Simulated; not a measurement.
# ZnS (F-43m): Rb_Zn, q = 0

How does the lattice of ZnS (F-43m) respond to Rb_Zn at charge 0, and which states lie at the filling edge? The model is a cell of 54 host atoms with 1 Zn taken out and 1 Rb put in.

Calculated with an electronic-structure code; plane-wave PAW DFT, r2SCAN; relaxation and single points of a defect supercell.

## (1) Set-up

The cell holds 54 atoms: 26 Zn, 27 S and 1 Rb. Cell: a = 11.435 Å, b = 11.435 Å, c = 11.435 Å, α = 60.0°, β = 60.0°, γ = 60.0°. It derives from ZnS (space group F-43m). Nearest the centre at fractional (0.667, 0.333, 0.667): Rb47 at 0.00 Å, S22 at 2.33 Å, S40 at 2.33 Å, S24 at 2.33 Å, S28 at 2.33 Å, Zn43 at 3.81 Å, Zn35 at 3.81 Å, Zn11 at 3.81 Å.

Known beforehand: the electronic dielectric constant, 6.09, and the static one, 9.21, computed on the host (DFPT, PBEsol, on the r2SCAN cell), and a cell off the functional's own equilibrium shifts the ionic part.

The cell's shortest repeat is 11.4 Å.

The total moment is held at 1 μB.

## (2) Relaxation, r2SCAN

Each atom starts 0.05 Å or so off its site in a random direction: a symmetric start keeps its symmetry, and would miss off-centre moves and Jahn–Teller distortions. Forces are taken at one point at (¼, ¼, ¼). The electron count is odd, so at least one spin is unpaired; this run locks the moment at 1 μB.

Input file q0_M1.relax/input.yaml:

```yaml
crystal:
  lattice:
    - [0.0, 8.08548368, 8.08548368]
    - [8.08548368, 0.0, 8.08548368]
    - [8.08548368, 8.08548368, 0.0]
  atoms:
    - { symbol: Zn, position: [0.0, 0.0, 0.0] }
    - { symbol: S, position: [0.25, 0.25, 0.25] }
    - { symbol: Zn, position: [0.0, 0.0, 0.33333333] }
    - { symbol: S, position: [0.25, 0.25, 0.58333333] }
    - { symbol: Zn, position: [0.0, 0.0, 0.66666667] }
    - { symbol: S, position: [0.25, 0.25, 0.91666667] }
    - { symbol: Zn, position: [0.0, 0.33333333, 0.0] }
    - { symbol: S, position: [0.25, 0.58333333, 0.25] }
    - { symbol: Zn, position: [0.0, 0.33333333, 0.33333333] }
    - { symbol: S, position: [0.25, 0.58333333, 0.58333333] }
    - { symbol: Zn, position: [0.0, 0.33333333, 0.66666667] }
    - { symbol: S, position: [0.25, 0.58333333, 0.91666667] }
    - { symbol: Zn, position: [0.0, 0.66666667, 0.0] }
    - { symbol: S, position: [0.25, 0.91666667, 0.25] }
    - { symbol: Zn, position: [0.0, 0.66666667, 0.33333333] }
    - { symbol: S, position: [0.25, 0.91666667, 0.58333333] }
    - { symbol: Zn, position: [0.0, 0.66666667, 0.66666667] }
    - { symbol: S, position: [0.25, 0.91666667, 0.91666667] }
    - { symbol: Zn, position: [0.33333333, 0.0, 0.0] }
    - { symbol: S, position: [0.58333333, 0.25, 0.25] }
    - { symbol: Zn, position: [0.33333333, 0.0, 0.33333333] }
    - { symbol: S, position: [0.58333333, 0.25, 0.58333333] }
    - { symbol: Zn, position: [0.33333333, 0.0, 0.66666667] }
    - { symbol: S, position: [0.58333333, 0.25, 0.91666667] }
    - { symbol: Zn, position: [0.33333333, 0.33333333, 0.0] }
    - { symbol: S, position: [0.58333333, 0.58333333, 0.25] }
    - { symbol: Zn, position: [0.33333333, 0.33333333, 0.33333333] }
    - { symbol: S, position: [0.58333333, 0.58333333, 0.58333333] }
    - { symbol: Zn, position: [0.33333333, 0.33333333, 0.66666667] }
    - { symbol: S, position: [0.58333333, 0.58333333, 0.91666667] }
    - { symbol: Zn, position: [0.33333333, 0.66666667, 0.0] }
    - { symbol: S, position: [0.58333333, 0.91666667, 0.25] }
    - { symbol: Zn, position: [0.33333333, 0.66666667, 0.33333333] }
    - { symbol: S, position: [0.58333333, 0.91666667, 0.58333333] }
    - { symbol: Zn, position: [0.33333333, 0.66666667, 0.66666667] }
    - { symbol: S, position: [0.58333333, 0.91666667, 0.91666667] }
    - { symbol: Zn, position: [0.66666667, 0.0, 0.0] }
    - { symbol: S, position: [0.91666667, 0.25, 0.25] }
    - { symbol: Zn, position: [0.66666667, 0.0, 0.33333333] }
    - { symbol: S, position: [0.91666667, 0.25, 0.58333333] }
    - { symbol: Zn, position: [0.66666667, 0.0, 0.66666667] }
    - { symbol: S, position: [0.91666667, 0.25, 0.91666667] }
    - { symbol: Zn, position: [0.66666667, 0.33333333, 0.0] }
    - { symbol: S, position: [0.91666667, 0.58333333, 0.25] }
    - { symbol: Zn, position: [0.66666667, 0.33333333, 0.33333333] }
    - { symbol: S, position: [0.91666667, 0.58333333, 0.58333333] }
    - { symbol: Rb, position: [0.66666667, 0.33333333, 0.66666667] }
    - { symbol: S, position: [0.91666667, 0.58333333, 0.91666667] }
    - { symbol: Zn, position: [0.66666667, 0.66666667, 0.0] }
    - { symbol: S, position: [0.91666667, 0.91666667, 0.25] }
    - { symbol: Zn, position: [0.66666667, 0.66666667, 0.33333333] }
    - { symbol: S, position: [0.91666667, 0.91666667, 0.58333333] }
    - { symbol: Zn, position: [0.66666667, 0.66666667, 0.66666667] }
    - { symbol: S, position: [0.91666667, 0.91666667, 0.91666667] }
  host:
    repeats: [3, 3, 3]
    atoms:
      - { symbol: Zn, position: [0.0, 0.0, 0.0] }
      - { symbol: S, position: [0.75, 0.75, 0.75] }
basis:
  ecutwfc: 500
  xc_grid: 2
hamiltonian:
  xc: r2scan
  pseudopotentials: { kind: paw, paw: { folder: soft_1 } }
kpoints:
  mp_grid: { grid: [1, 1, 1], shift: [0.25, 0.25, 0.25] }
magnetization:
  spin_polarized: true
  initial_magnetization: 1
  spin_locking: { lock_magnetization: hard }
scf:
  occupations: { method: fixed }
  max_iter: 100
output:
  forces: true
  charged_corrections:
    epsilon: 6.09
    static_epsilon: 9.21
    defect_position: [0.666667, 0.333333, 0.666667]
relax:
  f_tol: 0.02
  max_steps: 80
  random_displacement: { amplitude: 0.05, seed: 7592 }
checkpoint:
  write: "../q0_M1.relax.run"
  compress: false
  write_wavefunctions: true
  write_every: 100000
```

On the command line:

```bash
dft run input.yaml --threads 4 --pin off --max-ram 15073MiB --backend cpu --events-out ev --progress --plain --runs-dir out
```

Numbers of over 12 decimals in the logs are rounded to 6 here.

The program printed:

```text
[... repeated set-up lines and file paths are left out, and long positions are rounded to six places ...]
Warning: This run holds its total moment fixed (magnetization.spin_locking.lock_magnetization: hard) and mixes its density by anderson or broyden (scf.mixing.algorithm, typed or taken by auto). [...]
Engine: dft, aarch64-unknown-linux-gnu
Pseudopotentials: kind: paw
Pseudopotential: Zn, paw, valence charge 12, recommended cutoff 500 eV (meta_gga), soft_1/Zn.paw
Pseudopotential: S, paw, valence charge 6, recommended cutoff 500 eV (meta_gga), soft_1/S.paw
Pseudopotential: Rb, paw, valence charge 9, recommended cutoff 500 eV (meta_gga), soft_1/Rb.paw
Functional definition: r2SCAN
  parameter k0 = 0.174
  parameter k1 = 0.065
  parameter a1 = 4.9479
  exchange = r2scan_x(k0 = k0, k1 = k1, a1 = a1)
  correlation = r2scan_c
Crystal: 54 atoms, lattice volume = 1057.178 Å³
Basis set: ecut = 500 eV, 26813 PW (Γ), exchange–correlation on 180×180×180 points (8 copies of the dense FFT grid, shifted against one another)
Bands: 296, of which v1, the nominal top of the filled ones, is band 242 counted from 1 (241 counted from 0)
Symmetry: 1 space group operations
k-points: 1
Non-local potential: Zn, projectors of the file, l = 0: 2, l = 1: 2, l = 2: 3, l = 3: 1
Non-local potential: S, projectors of the file, l = 0: 2, l = 1: 2, l = 2: 1
Non-local potential: Rb, projectors of the file, l = 0: 3, l = 1: 2, l = 2: 2
PAW form: soft (Blöchl's): semilocal exchange-correlation on the pseudo side does not see the compensation charge
PAW frozen core: Zn, regenerated for the run's functional (the file was generated under x = pbe(κ = 0.804, μ = 0.219515), c = pbe(β = 0.066725))
PAW frozen core: S, regenerated for the run's functional (the file was generated under x = pbe(κ = 0.804, μ = 0.219515), c = pbe(β = 0.066725))
PAW frozen core: Rb, regenerated for the run's functional (the file was generated under x = pbe(κ = 0.804, μ = 0.219515), c = pbe(β = 0.066725))
PAW one-centre angular grid: Zn, 590 points (default); XC on 160 Gauss nodes
PAW one-centre angular grid: S, 302 points (default); XC on 160 Gauss nodes
PAW one-centre angular grid: Rb, 302 points (default); XC on 160 Gauss nodes
Initial density: superposition of atomic densities (chi_scale 0.1, normalization cell, long waves kept (reshape's long-wave potential 0.08 eV rms))
Starting moments: Σ|m| = 1 μB on 54 of 54 sites
Initial wavefunctions: pseudopotential atomic-orbital guess
Functional: x = r2scan, c = r2scan; τ floored in thin density (d = 2e-4 eV/Å³)
SCF iter   1: F=—  HF=-114249.039895 eV  |F-HF|=—  |Δ(HF+E_count)|=         —  Δρ=2.71e-2 (↑2.59e-2 ↓2.71e-2)  dr2=2.85e1  dr2_τ=1.66e-1  dr2_m=1.94e-2  M=1.000 μB ∫|m|=1.032 μB  β_m=1.20  ethr=3.10e-3  ⟨swp⟩=5.0  Hψ=2168  notcnv=0  defer=102
preconditioner: auto → Resta (q_TF=auto, 2.394 Å⁻¹)  ε∞=5.5  [insulator: Δε(μ)=0.058 eV  Ē_g=11.817 eV  n_scr=258 (ndim 8)  ℏωp=25.0 eV  f_vac=0.000  ε∞_Penn≈5.5]
spin=Collinear: Resta preconditioning applied to the charge; magnetization (m = ρ↑ − ρ↓) channel mixes plain (no charge-response kernel on spin).
SCF iter   2: F=—  HF=-114245.924721 eV  |F-HF|=—  |Δ(HF+E_count)|=    3.12e0  Δρ=1.60e-2 (↑1.60e-2 ↓1.57e-2)  dr2=1.30e1  dr2_τ=1.30e-2  dr2_m=8.33e-4  M=1.000 μB ∫|m|=1.176 μB  β_m=1.20  ethr=3.10e-3  ⟨swp⟩=3.0  Hψ=1079  notcnv=0  defer=104  κ⁻¹=1.0e0(r=1)
SCF iter   3: F=—  HF=-114244.452319 eV  |F-HF|=—  |Δ(HF+E_count)|=    1.47e0  Δρ=7.78e-3 (↑5.13e-3 ↓7.78e-3)  dr2=1.70e0  dr2_τ=1.57e-2  dr2_m=9.74e-2  M=1.000 μB ∫|m|=1.326 μB  β_m=1.20  ethr=2.70e-3  ⟨swp⟩=3.0  Hψ=1314  notcnv=0  defer=105  κ⁻¹=6.0e-2(r=2)
SCF iter   4: F=—  HF=-114244.514583 eV  |F-HF|=—  |Δ(HF+E_count)|=   6.23e-2  Δρ=5.17e-3 (↑4.30e-3 ↓5.17e-3)  dr2=1.14e0  dr2_τ=3.09e-3  dr2_m=7.12e-3  M=1.000 μB ∫|m|=1.223 μB  β_m=1.20  ethr=3.53e-4  ⟨swp⟩=2.5  Hψ=1059  notcnv=0  defer=105  κ⁻¹=1.0e-2(r=3)
SCF iter   5: F=—  HF=-114244.445334 eV  |F-HF|=—  |Δ(HF+E_count)|=   6.92e-2  Δρ=2.25e-3 (↑2.23e-3 ↓2.25e-3)  dr2=2.07e-1  dr2_τ=9.61e-4  dr2_m=4.66e-3  M=1.000 μB ∫|m|=1.174 μB  β_m=1.20  ethr=2.35e-4  ⟨swp⟩=3.0  Hψ=1056  notcnv=0  defer=105  κ⁻¹=4.7e-3(r=4)
SCF iter   6: F=—  HF=-114244.504807 eV  |F-HF|=—  |Δ(HF+E_count)|=   5.95e-2  Δρ=4.95e-3 (↑9.79e-4 ↓4.95e-3)  dr2=6.49e-1  dr2_τ=5.45e-3  dr2_m=5.61e-2  M=1.000 μB ∫|m|=1.196 μB  β_m=1.20  ethr=4.29e-5  ⟨swp⟩=3.5  Hψ=988  notcnv=0  defer=105  κ⁻¹=4.0e-3(r=5)
SCF iter   7: F=—  HF=-114244.501804 eV  |F-HF|=—  |Δ(HF+E_count)|=   3.00e-3  Δρ=4.92e-3 (↑9.82e-4 ↓4.92e-3)  dr2=6.29e-1  dr2_τ=5.44e-3  dr2_m=5.63e-2  M=1.000 μB ∫|m|=1.198 μB  β_m=1.20  ethr=4.29e-5  ⟨swp⟩=1.0  Hψ=496  notcnv=0  defer=105  κ⁻¹=1.4e-5(r=6)
SCF iter   8: F=—  HF=-114244.501907 eV  |F-HF|=—  |Δ(HF+E_count)|=   1.03e-4  Δρ=4.92e-3 (↑9.80e-4 ↓4.92e-3)  dr2=6.30e-1  dr2_τ=5.45e-3  dr2_m=5.64e-2  M=1.000 μB ∫|m|=1.198 μB  β_m=1.20  ethr=4.29e-5  ⟨swp⟩=1.0  Hψ=496  notcnv=0  defer=105  κ⁻¹=1.1e-7(r=7)
SCF iter   9: F=—  HF=-114244.498898 eV  |F-HF|=—  |Δ(HF+E_count)|=   3.01e-3  Δρ=4.88e-3 (↑1.01e-3 ↓4.88e-3)  dr2=6.11e-1  dr2_τ=5.36e-3  dr2_m=5.62e-2  M=1.000 μB ∫|m|=1.202 μB  β_m=1.20  ethr=4.29e-5  ⟨swp⟩=1.0  Hψ=496  notcnv=0  defer=105  κ⁻¹=3.5e-8(r=8)
SCF iter  10: F=—  HF=-114244.503863 eV  |F-HF|=—  |Δ(HF+E_count)|=   4.96e-3  Δρ=4.13e-3 (↑9.30e-4 ↓4.13e-3)  dr2=4.82e-1  dr2_τ=4.06e-3  dr2_m=3.82e-2  M=1.000 μB ∫|m|=1.187 μB  β_m=1.20  ethr=4.29e-5  ⟨swp⟩=2.5  Hψ=982  notcnv=0  defer=105  κ⁻¹=3.1e-8(r=8)
SCF iter  11: F=—  HF=-114244.503984 eV  |F-HF|=—  |Δ(HF+E_count)|=   1.22e-4  Δρ=3.54e-3 (↑1.31e-3 ↓3.54e-3)  dr2=3.16e-1  dr2_τ=2.99e-3  dr2_m=3.00e-2  M=1.000 μB ∫|m|=1.174 μB  β_m=1.20  ethr=4.29e-5  ⟨swp⟩=4.0  Hψ=1513  notcnv=0  defer=105  κ⁻¹=1.5e-7(r=8)
SCF iter  12: F=—  HF=-114244.494913 eV  |F-HF|=—  |Δ(HF+E_count)|=   9.07e-3  Δρ=2.40e-3 (↑6.82e-4 ↓2.40e-3)  dr2=1.44e-1  dr2_τ=1.27e-3  dr2_m=1.33e-2  M=1.000 μB ∫|m|=1.154 μB  β_m=1.20  ethr=4.29e-5  ⟨swp⟩=3.0  Hψ=1064  notcnv=0  defer=105  κ⁻¹=1.3e-7(r=8)
SCF iter  13: F=—  HF=-114244.495478 eV  |F-HF|=—  |Δ(HF+E_count)|=   5.65e-4  Δρ=1.35e-3 (↑6.71e-4 ↓1.35e-3)  dr2=7.34e-2  dr2_τ=7.41e-4  dr2_m=4.03e-3  M=1.000 μB ∫|m|=1.189 μB  β_m=1.20  ethr=2.98e-5  ⟨swp⟩=3.5  Hψ=989  notcnv=0  defer=105  κ⁻¹=1.4e-7(r=8)
SCF iter  14: F=—  HF=-114244.490718 eV  |F-HF|=—  |Δ(HF+E_count)|=   4.76e-3  Δρ=5.14e-4 (↑3.35e-4 ↓5.14e-4)  dr2=1.36e-2  dr2_τ=1.12e-4  dr2_m=4.80e-4  M=1.000 μB ∫|m|=1.171 μB  β_m=1.20  ethr=1.52e-5  ⟨swp⟩=2.0  Hψ=790  notcnv=0  defer=105  κ⁻¹=2.3e-7(r=8)
[...]
relax step   4: F+E_penalty+E_count = -114249.86439909 eV  Δ(F+E_penalty+E_count) = -4.465e-1 eV  max|allowed force component| = 2.057e-1 eV/Å  Δτ_max = 0.1948 Å  (13 SCF iters, dr2 threshold 1.00e-4 eV, accepted)
relax step   5: F+E_penalty+E_count = -114249.95359815 eV  Δ(F+E_penalty+E_count) = -8.920e-2 eV  max|allowed force component| = 2.576e-1 eV/Å  Δτ_max = 0.2000 Å  (12 SCF iters, dr2 threshold 2.64e-6 eV, accepted)
relax step   6: F+E_penalty+E_count = -114250.06789115 eV  Δ(F+E_penalty+E_count) = -1.143e-1 eV  max|allowed force component| = 2.136e-1 eV/Å  Δτ_max = 0.1932 Å  (12 SCF iters, dr2 threshold 4.15e-6 eV, accepted)
relax step   7: F+E_penalty+E_count = -114250.18025951 eV  Δ(F+E_penalty+E_count) = -1.124e-1 eV  max|allowed force component| = 8.604e-2 eV/Å  Δτ_max = 0.1951 Å  (9 SCF iters, dr2 threshold 3.14e-5 eV, accepted)
relax step   8: F+E_penalty+E_count = -114250.19565006 eV  Δ(F+E_penalty+E_count) = -1.539e-2 eV  max|allowed force component| = 1.149e-1 eV/Å  Δτ_max = 0.1275 Å  (12 SCF iters, dr2 threshold 1.20e-6 eV, accepted)
relax step   9: F+E_penalty+E_count = -114250.19897879 eV  Δ(F+E_penalty+E_count) = -3.329e-3 eV  max|allowed force component| = 8.847e-2 eV/Å  Δτ_max = 0.0584 Å  (10 SCF iters, dr2 threshold 2.14e-6 eV, accepted)
relax step  10: F+E_penalty+E_count = -114250.20373576 eV  Δ(F+E_penalty+E_count) = -4.757e-3 eV  max|allowed force component| = 4.623e-2 eV/Å  Δτ_max = 0.0317 Å  (9 SCF iters, dr2 threshold 4.64e-6 eV, accepted)
relax step  11: F+E_penalty+E_count = -114250.20513342 eV  Δ(F+E_penalty+E_count) = -1.398e-3 eV  max|allowed force component| = 1.512e-2 eV/Å  Δτ_max = 0.0121 Å  (9 SCF iters, dr2 threshold 5.84e-7 eV, accepted)
iter 1 solved again at ethr=1.88e-11 eV; its pass at ethr=3.10e-3 eV (dr2=9.07e-8 eV) is discarded
SCF iter   1: F=—  HF=-114250.205133 eV  |F-HF|=—  |Δ(HF+E_count)|=         —  Δρ=1.52e-6 (↑1.39e-6 ↓1.52e-6)  dr2=9.07e-8  dr2_τ=3.67e-10  dr2_m=1.06e-9  M=1.000 μB ∫|m|=1.169 μB  β_m=1.20  ethr=1.88e-11  ⟨swp⟩=1.0  Hψ=1500  notcnv=0  defer=100
SCF iter   2: F=-114250.205133 eV  HF=-114250.205133 eV  |F-HF|=1.68e-8  |Δ(HF+E_count)|=   2.44e-8  Δρ=1.10e-6 (↑1.07e-6 ↓1.10e-6)  dr2=5.67e-8  dr2_τ=1.75e-10  dr2_m=7.66e-11  M=1.000 μB ∫|m|=1.169 μB  ethr=1.88e-11  ⟨swp⟩=2.0  Hψ=1987  notcnv=0
SCF 12 converged in 2 iterations: F = -114250.205133 eV  dr2 = 5.67e-8
relax step  12: F+E_penalty+E_count = -114250.20513343 eV  Δ(F+E_penalty+E_count) = -1.160e-8 eV  max|allowed force component| = 1.514e-2 eV/Å  Δτ_max = 0.0000 Å  (2 SCF iters, accepted)
NSCF: frozen V_eff on 1 k-points
the band table was solved once a step of the walk had ended and its energy, with any forces and stress, was formed, with the checks that follow a solve (2634 applications of the Hamiltonian). They found nothing against the state; [...]
iter 1 solved again at ethr=1.17e-11 eV; its pass at ethr=3.10e-3 eV (dr2=5.67e-8 eV) is discarded
SCF iter   1: F=—  HF=-114250.205133 eV  |F-HF|=—  |Δ(HF+E_count)|=         —  Δρ=1.10e-6 (↑1.07e-6 ↓1.10e-6)  dr2=5.66e-8  dr2_τ=1.75e-10  dr2_m=7.88e-11  M=1.000 μB ∫|m|=1.169 μB  β_m=1.20  ethr=1.17e-11  ⟨swp⟩=1.0  Hψ=1648  notcnv=0
SCF iter   2: F=-114250.205133 eV  HF=-114250.205133 eV  |F-HF|=1.19e-8  |Δ(HF+E_count)|=   1.28e-8  Δρ=8.35e-7 (↑8.35e-7 ↓8.32e-7)  dr2=3.44e-8  dr2_τ=1.03e-10  dr2_m=3.05e-12  M=1.000 μB ∫|m|=1.169 μB  ethr=1.17e-11  ⟨swp⟩=3.0  Hψ=1371  notcnv=0
SCF 13 converged in 2 iterations: F = -114250.205133 eV  dr2 = 3.44e-8
NSCF: frozen V_eff on 1 k-points
the band table was solved once a step of the walk had ended and its energy, with any forces and stress, was formed, with the checks that follow a solve (1799 applications of the Hamiltonian). They found nothing against the state; [...]
SCF converged after 2 iterations
Stability not checked: this state was not tested for a lower state beside it, because the mixer in use, unlike msr1, does not test its closes by its own steps (another_mixer; see scf.mixing.algorithm and scf.lower_state_search)
Magnetization: 1.0000 μB (242.0000 up, 241.0000 down)
Absolute magnetization: 1.1712 μB (∫|ρ↑−ρ↓|, with the PAW one-centre terms)
Spin contamination: 0.0048 ħ² per cell (⟨S²⟩ above its minimum at these occupations)
Per-site moments (μB) at R_I (Å): [(3.193985337683388e-5, 0.963419), (0.206567, 0.968913), (6.919322900761437e-6, 0.961986), [... 51 left out ...]
Free energy (F): -114250.205133 eV
Harris-Foulkes:  -114250.205133 eV  (|F-HF|=1.19e-8)
Internal energy: -114250.205133 eV  (E = F + TS)
E sigma→0 (E₀):  -114250.205133 eV
Fermi energy:    5.973404 (↑ 5.973404, ↓ 5.790624) eV
--- Per-component energies (eV) ---
  E_band       = -45.716127
  E_kinetic    = 6858.477545
  E_local      = -59922.478434  (includes V_loc(G=0)·N_el)
  E_nonlocal   = 22602.162548
  E_hartree    = 22889.895788
  E_xc         = -4212.174007
  E_vxc        = -3893.273468  (∫ρ·V_xc dr)
  E_paw        = -69124.355153  (= ΣΔE_a)
  E_vpaw       = -11659.585654  (= ΣTr[D̂ρ^β])
  E_aug_tail   = 0.001860  (compensation charges beyond the density's cutoff)
  E_vtau       = 189.188752  (kinetic-family band-sum trace: ∫τ·v_τ [+ j·A + Jᵃ·Aᵃ] dr)
  E_ewald      = -33333.876614
  E_core_change = -7.858668  (= ΣΔE_core)
  E_smearing   = -0.000000  (= −TS)
  E_closure    = 0.000000  (closes the sum)
  Σ components = -114250.205133   (vs F -114250.205133, Δ=0.00e0)
--- Forces (eV/Å), atoms counted from 1 ---
  atom   1  Zn     0.00379804     0.00402934     0.00115178
  atom   2  S     -0.00907616    -0.00054685     0.00876578
  [... 8 atoms left out ...]
  atom  11  Zn    -0.00260312    -0.00041167    -0.00098235
  [... 10 atoms left out ...]
  atom  22  S     -0.00323548    -0.00432594    -0.00174287
  [... 1 atom left out ...]
  atom  24  S      0.01420595    -0.00851133     0.00665139
  atom  25  Zn     0.00091585     0.00849767     0.00164041
  [... 2 atoms left out ...]
  atom  28  S     -0.00311152    -0.00586808     0.00158155
  [... 6 atoms left out ...]
  atom  35  Zn    -0.00011688     0.00397942     0.00095292
  [... 4 atoms left out ...]
  atom  40  S      0.01154084     0.01516862     0.00021916
  [... 2 atoms left out ...]
  atom  43  Zn    -0.00503720    -0.00220608    -0.00327032
  [... 3 atoms left out ...]
  atom  47  Rb     0.00454778     0.00563579    -0.00021666
  [... 5 atoms left out ...]
  atom  53  Zn    -0.00054407     0.00646935    -0.00130770
  [... 1 atom left out ...]
  max |Σ_I F_I| component: 9.27e-4 eV/Å
--- Band table (eV) ---
  k-point 0 ↑: bands = ["-20.3364", "-8.0573", "-7.6985", "-7.5482", [... 288 left out ...] "12.9981", "13.0165", "13.0852", "13.1205"]
  k-point 0 ↓: bands = ["-20.2934", "-7.9848", "-7.6119", "-7.4272", [... 288 left out ...] "13.0178", "13.0208", "13.1035", "13.1252"]
--- Relaxed structure (12 steps of the walk, 12 accepted, 0 SCFs on fresh bases) ---
  F+E_penalty+E_count = -114250.20513343 eV   max|allowed force component| = 1.514e-2 eV/Å
  atoms:
    - { symbol: Zn, position: [-0.005236, 0.005207, -0.005446] }
    - { symbol: S, position: [0.252114, 0.249054, 0.252272] }
    [... 8 atoms left out ...]
    - { symbol: Zn, position: [0.018280, 0.338120, 0.653882] }
    [... 10 atoms left out ...]
    - { symbol: S, position: [0.584237, 0.251177, 0.584092] }
    [... 1 atom left out ...]
    - { symbol: S, position: [0.533251, 0.231851, 1.005943] }
    - { symbol: Zn, position: [0.307919, 0.347958, -0.002831] }
    [... 2 atoms left out ...]
    - { symbol: S, position: [0.581534, 0.588060, 0.581401] }
    [... 6 atoms left out ...]
    - { symbol: Zn, position: [0.339738, 0.661504, 0.662545] }
    [... 4 atoms left out ...]
    - { symbol: S, position: [1.006044, 0.231954, 0.533006] }
    [... 2 atoms left out ...]
    - { symbol: Zn, position: [0.654023, 0.338156, 0.018144] }
    [... 3 atoms left out ...]
    - { symbol: Rb, position: [0.722654, 0.283525, 0.722470] }
    [... 5 atoms left out ...]
    - { symbol: Zn, position: [0.662603, 0.668662, 0.662454] }
    [... 1 atom left out ...]
```

The job ended after 16 min (4 threads of Arm Neoverse V1, shared host; peak memory 4.9 GiB; 62 min of CPU time).

The steps of the relaxation:

| step | energy less that of the first step (eV) | largest force component (eV/Å) |
| --- | --- | --- |
| 1 | 0.0000 | 3.7839 |
| 2 | -3.3317 | 2.3565 |
| 3 | -4.9267 | 0.9249 |
| 4 | -5.3732 | 0.2057 |
| 5 | -5.4624 | 0.2576 |
| 6 | -5.5767 | 0.2136 |
| 7 | -5.6891 | 0.0860 |
| 8 | -5.7045 | 0.1149 |
| 9 | -5.7078 | 0.0885 |
| 10 | -5.7126 | 0.0462 |
| 11 | -5.7140 | 0.0151 |
| 12 | -5.7140 | 0.0151 |

The atoms that moved most (Å, from the sites as typed, ahead of the random displacement, the mean shift of all atoms taken out):

| atom | dx | dy | dz | length |
| --- | --- | --- | --- | --- |
| Rb47 | 0.042 | 0.907 | 0.042 | 0.909 |
| S24 | 0.568 | 0.320 | -0.560 | 0.859 |
| S40 | -0.560 | 0.319 | 0.569 | 0.859 |
| Zn25 | 0.088 | -0.225 | -0.095 | 0.260 |
| Zn9 | -0.094 | -0.224 | 0.088 | 0.258 |
| Zn43 | 0.179 | 0.048 | -0.071 | 0.198 |
| Zn11 | -0.072 | 0.048 | 0.179 | 0.198 |
| Zn37 | 0.070 | 0.022 | -0.175 | 0.190 |

The largest force component ends at 0.0151 eV/Å, within the tolerance of 0.02 eV/Å. The energy fell by 5.71 eV, counted from the randomly displaced start.

Neighbours of Rb47 at the end:

| atom | distance (Å) |
| --- | --- |
| S40 | 2.809 |
| S24 | 2.809 |
| S28 | 2.949 |
| S22 | 2.970 |
| Zn11 | 3.377 |
| Zn43 | 3.377 |
| Zn5 | 3.429 |
| Zn37 | 3.429 |
| S42 | 3.474 |

(Part 1 of 2 ends here.)

[Logs are printed without paths, hosts, clocks, repeated set-up lines and the standing remarks that a program may print on its own settings, such as how far it seeks lower states.]

[Hosts, paths, dates, database ids (printed as entryN), source tags and the programs' standing remarks are cut or masked in the printed files.]

[A defect's name tells the site on which it was built; relaxed atoms can leave that site.]

[For some hosts the program warned that the k-mesh of the response run may be too coarse for force constants and the static dielectric constant; such warnings are not shown here.]
